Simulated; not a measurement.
# Cost against accuracy in the optics of WI2O2

Aim: to see which settings the spectrum of WI2O2 depends on, and what each costs.

Method: DFT, PBE, plane-wave PAW, default files, scalar-relativistic, independent-particle optical response without local fields.

This is a report of a sequence of runs, with most program output left out.

## Step 1: Starting point

The cell holds 5 atoms: 1 W, 2 I and 2 O. Cell: a = 3.748 Å, b = 3.905 Å, c = 34.490 Å, α = 90.0°, β = 90.0°, γ = 90.0°. It derives from WI2O2. One layer cut from layered WI2O2. Vacuum lies along c. The height across the vacuum is the one that the program set for its solve, not the one typed.

## Step 2: Relaxation

The structure was built or cut out here, so it is relaxed before any spectrum is computed.

This step: DFT, PBE, plane-wave PAW, default files, scalar-relativistic, relaxation.

The input, input.yaml:

```yaml
crystal:
  lattice:
    - [3.7484, 0.0, 0.0]
    - [0.0, 3.9049, 0.0]
    - [0.0, 0.0, 21.34500075]
  atoms:
    - { symbol: W, position: [0.0, 0.0, 0.5] }
    - { symbol: I, position: [0.0, 0.0, 0.62520498] }
    - { symbol: I, position: [0.0, 0.0, 0.37479502] }
    - { symbol: O, position: [0.5, 0.0, 0.5] }
    - { symbol: O, position: [0.0, 0.5, 0.5] }
  periodic: [true, true, false]
kpoints:
  mp_grid: { grid: [7, 7, 1] }
scf:
  occupations: { method: fermi_dirac, width: 0.05 }
hamiltonian:
  xc: pbe
  pseudopotentials: { kind: paw }
output:
  forces: true
  stress: true
relax:
  f_tol: 0.02
  max_steps: 50
  cell: {}
```

Started as:

```
> dft run input.yaml --threads 4 --pin off --max-ram 8192MiB --backend cpu --events-out ev --progress --plain --runs-dir out
```

Elapsed: 35 s, on 4 threads of Arm Neoverse V2, shared host; peak memory 0.96 GiB; 2.2 min of CPU time.

With the open boundary the program solves in a cell lengthened to 34.5 Å along the normal; volumes below are of that cell.

Step by step:

| step | energy less that of the first step (eV) | largest force component (eV/Å) | volume (Å³) |
| --- | --- | --- | --- |
| 1 | 0.0000 | 0.4939 | 504.83 |
| 2 | -0.0866 | 0.3834 | 504.14 |
| 3 | -0.1086 | 0.0501 | 503.49 |
| 4 | -0.1088 | 0.0005 | 503.68 |
| 5* | -0.1092 | 0.0006 | 503.68 |
| 6 | -0.1092 | 0.0000 | 503.70 |
| 7* | -0.1092 | 0.0000 | 503.70 |

Relaxation steps marked * repeat the geometry before them on a plane-wave basis chosen anew for their cell, so energy and pressure can jump there.

Forces are held to the 8 operations that the run works with; a distortion that breaks them can't arise in this run.

```csv
cell as run,before,after,change
a (Å),3.748,3.822,+2.0 %
b (Å),3.905,3.822,-2.1 %
```

The atoms that moved most (Å, along periodic axes as changes of fractional coordinates times the final cell, across vacuum about the mean position):

| atom | dx | dy | dz | length |
| --- | --- | --- | --- | --- |
| I2 | 0.000 | 0.000 | 0.047 | 0.047 |
| I3 | 0.000 | 0.000 | -0.047 | 0.047 |

Final coordinates:

```xyz
5
Lattice="3.8215 0.0000 0.0000 0.0000 3.8216 0.0000 0.0000 0.0000 34.4900" Properties=species:S:1:pos:R:3
W     0.0000    0.0000   10.6725
I     0.0000    0.0000   13.3922
I     0.0000    0.0000    7.9528
O     1.9108    0.0000   10.6725
O     0.0000    1.9108   10.6725
```

## Step 3: Spectrum

The spectrum is a sum over vertical transitions between filled and empty bands at the fixed density, so many empty bands are needed.

This step: DFT, PBE, plane-wave PAW, default files, scalar-relativistic, independent-particle optical response without local fields.

The input, input.yaml:

```yaml
crystal:
  lattice:
    - [3.8215308855, 0.0, 0.0]
    - [0.0, 3.8215889404, 0.0]
    - [0.0, 0.0, 20.44]
  atoms:
    - { symbol: W, position: [0.0, 0.0, 0.5] }
    - { symbol: I, position: [0.0, 0.0, 0.6330569368] }
    - { symbol: I, position: [0.0, 0.0, 0.3669430632] }
    - { symbol: O, position: [0.5, 0.0, 0.5] }
    - { symbol: O, position: [0.0, 0.5, 0.5] }
kpoints:
  mp_grid: { grid: [9, 9, 1] }
scf:
  occupations: { method: fermi_dirac, width: 0.1 }
hamiltonian:
  xc: pbe
  pseudopotentials: { kind: paw }
output:
  optics:
    e_range: [0, 20]
    de: 0.05
    sigma: 0.05
    drude_damping: 0.05
    nscf_kmesh: { grid: [14, 14, 1] }
    bands: { spectra_wanted_up_to: 20 }
```

It took 2.9 min on 4 threads; peak memory 2.5 GiB.

Read-outs, printed or worked out from the files:

```
strongest absorbance peak                           : 1.664 eV
peak absorbance                                     : 34.18 %
bands summed                                        : 144
spectra valid up to                                 : 29.05 eV
program's estimate of the k-sum error in Im epsilon : 0.5 %
electrons in the f-sum                              : 46.36
```

The absorbance of the free sheet, E ∥ x or y has structure finer than the step of the table below, so its rows give means over 1 eV, whole bins alone (the curve runs from 0.3 to 20 eV). Peaks (eV: height): 1.6: 33.6, 5.5: 7.23, 8.0: 18.7, 10.0: 21.5, 12.9: 16.7.

The absorbance of the free sheet, E ∥ x or y by photon energy; means over each step:

| photon energy (eV) | absorbance of the free sheet, E ∥ x or y (%) |
| --- | --- |
| 1 | 0.195 |
| 2 | 12.2 |
| 3 | 3.34 |
| 4 | 3.29 |
| 5 | 4.92 |
| 6 | 3.69 |
| 7 | 6.24 |
| 8 | 13.6 |
| 9 | 15.1 |
| 10 | 16.6 |
| 11 | 13.5 |
| 12 | 11.2 |
| 13 | 12.6 |
| 14 | 8.52 |
| 15 | 6.82 |
| 16 | 5.97 |
| 17 | 5.69 |
| 18 | 5.11 |
| 19 | 4.43 |

## Step 4: Sum at the mesh points, 13×13×1

How good is the plain sum over mesh points?

input.yaml, as its differences from that of step 3:

```diff
@@ -24,3 +24,4 @@
     drude_damping: 0.05
-    nscf_kmesh: { grid: [14, 14, 1] }
+    nscf_kmesh: { grid: [13, 13, 1] }
+    kdotp_interpolation: "off"
     bands: { spectra_wanted_up_to: 20 }
```

Elapsed: 73 s, on 4 threads; peak memory 2 GiB; 4.7 min of CPU time.

This step gave:

| Quantity | Value |
| --- | --- |
| spectra valid up to | 29.04 eV |
| electrons in the f-sum | 46.33 |

The sum runs over mesh points 0.13 Å⁻¹ apart with no interpolation, so peaks are partly noise of the mesh, and the Drude plasma energy, a sum over the Fermi surface, isn't converged.

The absorbance of the free sheet has structure finer than the step of the table below, so its rows give means over 0.5 eV, whole bins alone (the curve runs from 0.3 to 20 eV). Peaks (eV: height): base run 1.65: 33.6, 5.50: 7.23, 8.00: 18.7, 10.00: 21.5, 12.90: 16.7; sum at the mesh points, 13×13×1 1.65: 37.3, 1.90: 24.1, 8.25: 24.8, 9.05: 18.5, 9.35: 21.3, 9.90: 23.4, 10.55: 21.3.

The runs together. Table of absorbance of the free sheet by photon energy; means over each step:

| photon energy (eV) | base run (%) | sum at the mesh points, 13×13×1 (%) |
| --- | --- | --- |
| 1.0 | 0.165 | 0.126 |
| 1.5 | 10.5 | 11.0 |
| 2.0 | 12.1 | 9.49 |
| 2.5 | 3.47 | 5.30 |
| 3.0 | 3.50 | 2.01 |
| 3.5 | 3.09 | 4.28 |
| 4.0 | 3.35 | 2.54 |
| 4.5 | 3.71 | 3.48 |
| 5.0 | 4.76 | 5.50 |
| 5.5 | 5.42 | 4.78 |
| 6.0 | 3.30 | 3.44 |
| 6.5 | 3.73 | 3.85 |
| 7.0 | 6.31 | 5.91 |
| 7.5 | 8.43 | 8.19 |
| 8.0 | 15.1 | 14.8 |
| 8.5 | 15.4 | 15.2 |
| 9.0 | 15.1 | 14.5 |
| 9.5 | 14.8 | 14.3 |
| 10.0 | 18.3 | 19.6 |
| 10.5 | 15.3 | 15.7 |
| 11.0 | 13.4 | 10.6 |
| 11.5 | 11.3 | 12.3 |
| 12.0 | 11.3 | 12.4 |
| 12.5 | 11.3 | 11.2 |
| 13.0 | 13.9 | 12.7 |
| 13.5 | 10.4 | 10.3 |
| 14.0 | 8.40 | 9.47 |
| 14.5 | 7.34 | 7.12 |
| 15.0 | 7.41 | 7.10 |
| 15.5 | 5.36 | 4.66 |
| 16.0 | 6.24 | 6.70 |
| 16.5 | 5.93 | 6.45 |
| 17.0 | 5.58 | 5.48 |
| 17.5 | 5.74 | 5.52 |
| 18.0 | 5.06 | 5.01 |
| 18.5 | 4.53 | 4.53 |
| 19.0 | 4.50 | 4.70 |
| 19.5 | 4.23 | 3.88 |

## Step 5: Functional PBEsol

The cell stays as it is, so only the potential changes with the functional.

This step: DFT, PBEsol, plane-wave PAW, default files, scalar-relativistic, independent-particle optical response without local fields.

input.yaml, as its differences from that of step 4:

```diff
@@ -16,3 +16,3 @@
 hamiltonian:
-  xc: pbe
+  xc: pbesol
   pseudopotentials: { kind: paw }
@@ -24,4 +24,3 @@
     drude_damping: 0.05
-    nscf_kmesh: { grid: [13, 13, 1] }
-    kdotp_interpolation: "off"
+    nscf_kmesh: { grid: [14, 14, 1] }
     bands: { spectra_wanted_up_to: 20 }
```

It took 2.9 min on 4 threads; peak memory 2.6 GiB; 10 min of CPU time.

Read-outs, printed or worked out from the files:

```
strongest absorbance peak                           : 1.656 eV
peak absorbance                                     : 34.19 %
spectra valid up to                                 : 29.07 eV
program's estimate of the k-sum error in Im epsilon : 0.52 %
electrons in the f-sum                              : 46.49
```

The absorbance of the free sheet has structure finer than the step of the table below, so its rows give means over 0.5 eV, whole bins alone (the curve runs from 0.3 to 20 eV). Peaks (eV: height): base run 1.65: 33.6, 5.50: 7.23, 8.00: 18.7, 10.00: 21.5, 12.90: 16.7; functional PBEsol 1.65: 34.1, 5.50: 7.33, 7.95: 18.1, 9.95: 20.9, 12.95: 16.4.

The runs together. The absorbance of the free sheet by photon energy; means over each step:

| photon energy (eV) | base run (%) | functional PBEsol (%) |
| --- | --- | --- |
| 1.0 | 0.165 | 0.177 |
| 1.5 | 10.5 | 11.1 |
| 2.0 | 12.1 | 11.9 |
| 2.5 | 3.47 | 3.50 |
| 3.0 | 3.50 | 3.58 |
| 3.5 | 3.09 | 3.12 |
| 4.0 | 3.35 | 3.36 |
| 4.5 | 3.71 | 3.70 |
| 5.0 | 4.76 | 4.77 |
| 5.5 | 5.42 | 5.59 |
| 6.0 | 3.30 | 3.47 |
| 6.5 | 3.73 | 4.11 |
| 7.0 | 6.31 | 6.97 |
| 7.5 | 8.43 | 8.81 |
| 8.0 | 15.1 | 15.9 |
| 8.5 | 15.4 | 15.0 |
| 9.0 | 15.1 | 14.4 |
| 9.5 | 14.8 | 14.6 |
| 10.0 | 18.3 | 18.2 |
| 10.5 | 15.3 | 15.7 |
| 11.0 | 13.4 | 13.2 |
| 11.5 | 11.3 | 11.3 |
| 12.0 | 11.3 | 11.3 |
| 12.5 | 11.3 | 10.9 |
| 13.0 | 13.9 | 13.8 |
| 13.5 | 10.4 | 10.2 |
| 14.0 | 8.40 | 8.25 |
| 14.5 | 7.34 | 7.31 |
| 15.0 | 7.41 | 7.32 |
| 15.5 | 5.36 | 5.38 |
| 16.0 | 6.24 | 6.34 |
| 16.5 | 5.93 | 5.87 |
| 17.0 | 5.58 | 5.77 |
| 17.5 | 5.74 | 5.68 |
| 18.0 | 5.06 | 5.01 |
| 18.5 | 4.53 | 4.38 |
| 19.0 | 4.50 | 4.48 |
| 19.5 | 4.23 | 4.20 |

The strongest peak stays at 1.66 eV, at about the same cost.

## Step 6: Summary of results

| Item | Value |
| --- | --- |
| strongest absorbance peak | 1.66 eV |
| peak absorbance | 34.2 % |

What this shows: In the base run the highest peak of the absorbance, the carriers’ rise at the lowest energies apart, is 34.2 % of normally incident light, at 1.66 eV (E ∥ x, up to 20 eV). The carriers' damping of 0.05 eV is typed, not computed; it shapes the response at the lowest energies. The run has no spin polarisation; magnetic order or correlation, untested here, could change the spectrum. Spin-orbit coupling is left out although heavy atoms are present. In the base run the cell is 20.4 Å high, and the in-plane polarisability is (ε − 1) times that height over 4π; a run in another cell uses its own height. The Fermi-Dirac width of 0.1 eV acts as an electron temperature of 1200 K in the carriers' term.

[Logs are printed without paths, hosts, clocks, repeated set-up lines and the standing remarks that a program may print on its own settings, such as how far it seeks lower states.]

[Hosts, paths, dates, database ids (printed as entryN), source tags and the programs' standing remarks are cut or masked in the printed files.]
